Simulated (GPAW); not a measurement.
Consider LiTiO2 (R3m).

```xyz
4
Lattice="1.4587 0.8422 5.2261 -1.4587 0.8422 5.2261 0.0000 -1.6844 5.2261" Properties=species:S:1:pos:R:3 pbc="T T T"
Ti    0.0000    0.0000    0.0197
O     0.0000    0.0000    6.4508
O     0.0000    0.0000    9.2917
Li    0.0000    0.0000   12.9813
```

Absorber: atom 1, with 3 O at 2.06 Å and 3 O at 2.07 Å (octahedral, site symmetry 3m). Method: GPAW, LDA, excited-electron core hole (neutral cell), 16-atom cell with 5.8 Å between holes, 5×5×5 k points, dipole transitions, Gaussian full width 0.94 eV up to 4 eV, rising linearly to 3.5 eV at 25 eV.

Q: What does the Ti K edge look like?

Main maxima up to 30 eV above the zero (height): 5.6 eV (0.46), 8.4 eV (1.19), 14.1 eV (1.67) and 18.1 eV (2.52). A K edge sees empty p states. The first eV above the zero hold little dipole weight, as the lowest empty bands are of d character; the main edge, of 4p character, rises through 0.6 near 7 eV above the zero. The total-energy difference is 4970.65 eV. One term is added: -22.68 eV, since the hole is spin-paired here and a spin-polarised one costs that much less in the free atom (computed apart). The photon energy is then 4947.97 eV. The tabulated edge of the element is 4966 eV. The functional leaves an error in such absolute values: in the free atom LDA prices this hole 13.2 eV below PBE (computed apart), and PBE is itself good to a few eV.

The Ti K spectrum (energy from the lowest empty level; intensity scaled to a mean of 1 over the first 20 eV; polarised curves are means over the symmetry-equivalent atoms):

| E (eV) | isotropic | ε ⊥ c | ε ∥ c |
| --- | --- | --- | --- |
| -2.0 | 0.00 | 0.00 | 0.00 |
| -1.0 | 0.00 | 0.00 | 0.00 |
| 0.0 | 0.01 | 0.01 | 0.00 |
| 1.0 | 0.01 | 0.01 | 0.01 |
| 2.0 | 0.03 | 0.03 | 0.05 |
| 3.0 | 0.06 | 0.05 | 0.06 |
| 4.0 | 0.04 | 0.05 | 0.02 |
| 5.0 | 0.28 | 0.35 | 0.15 |
| 6.0 | 0.41 | 0.42 | 0.41 |
| 7.0 | 0.42 | 0.40 | 0.47 |
| 8.0 | 1.10 | 1.41 | 0.48 |
| 9.0 | 1.00 | 1.10 | 0.79 |
| 10.0 | 0.75 | 0.45 | 1.37 |
| 11.0 | 0.75 | 0.64 | 0.98 |
| 12.0 | 1.08 | 1.16 | 0.92 |
| 13.0 | 1.47 | 1.48 | 1.46 |
| 14.0 | 1.67 | 1.60 | 1.81 |
| 15.0 | 1.59 | 1.47 | 1.81 |
| 16.0 | 1.60 | 1.66 | 1.48 |
| 17.0 | 2.11 | 2.47 | 1.38 |
| 18.0 | 2.52 | 2.91 | 1.74 |
| 19.0 | 2.21 | 2.25 | 2.13 |
| 20.0 | 1.67 | 1.43 | 2.15 |
| 21.0 | 1.33 | 1.09 | 1.81 |
| 22.0 | 1.14 | 0.98 | 1.46 |
| 23.0 | 1.05 | 0.91 | 1.33 |
| 24.0 | 1.02 | 0.84 | 1.38 |
| 25.0 | 0.99 | 0.78 | 1.42 |
| 26.0 | 0.95 | 0.75 | 1.35 |
| 27.0 | 0.93 | 0.78 | 1.21 |
| 28.0 | 0.96 | 0.89 | 1.10 |
| 29.0 | 1.06 | 1.08 | 1.02 |
| 30.0 | 1.15 | 1.27 | 0.93 |
| 31.0 | 1.17 | 1.36 | 0.80 |
| 32.0 | 1.13 | 1.36 | 0.68 |

The primitive cell holds an odd number of electrons, so a spin-paired run has to come out metallic; that is right for a metal, but some such compounds are magnetic or distorted insulators. Quadrupole 1s→3d transitions, which feed the pre-edge, are not in the dipole spectrum. The holes are only 5.8 Å apart, so the shape is probably not converged with cell size; no larger cell was run here. The mesh is coarse (0.26 Å⁻¹ between points), so small maxima may be mesh ripples. Lifetime broadening is put in by hand, and intensities beyond about 20 eV depend on it and on the partial waves. The structure is a computed Materials Project entry and may be a hypothetical form.

Run times and hardware (GPAW, LDA, LiTiO2, cutoff 500 eV), all on 2 MPI ranks of Arm Neoverse V2, shared host:

| run | atoms | k-mesh | spectrum's k-mesh | empty bands | core hole | wall time |
| --- | --- | --- | --- | --- | --- | --- |
| SCF | 4 | 10×10×10 | – | – | – | 2.2 min |
| core-level spectrum | 16 | 4×4×4 | 5×5×5 | 115 | XCH | 8.3 min |

[Banner, clock and machine lines of the logs are left out without a mark of their own.]

[Logs are printed without paths, hosts, clocks, repeated set-up lines and the standing remarks that a program may print on its own settings, such as how far it seeks lower states.]

[Hosts, paths, dates, database ids (printed as entryN), source tags and the programs' standing remarks are cut or masked in the printed files.]

[Lists of maxima count a maximum above −3 eV only where it reaches 4 % of the highest in the window and stands out from its surroundings by 2 % of it (1.5 % where it reaches 55 %); shoulders and weaker maxima are passed over, and of the rest the first, up to two pre-edge ones and the few strongest are named.]
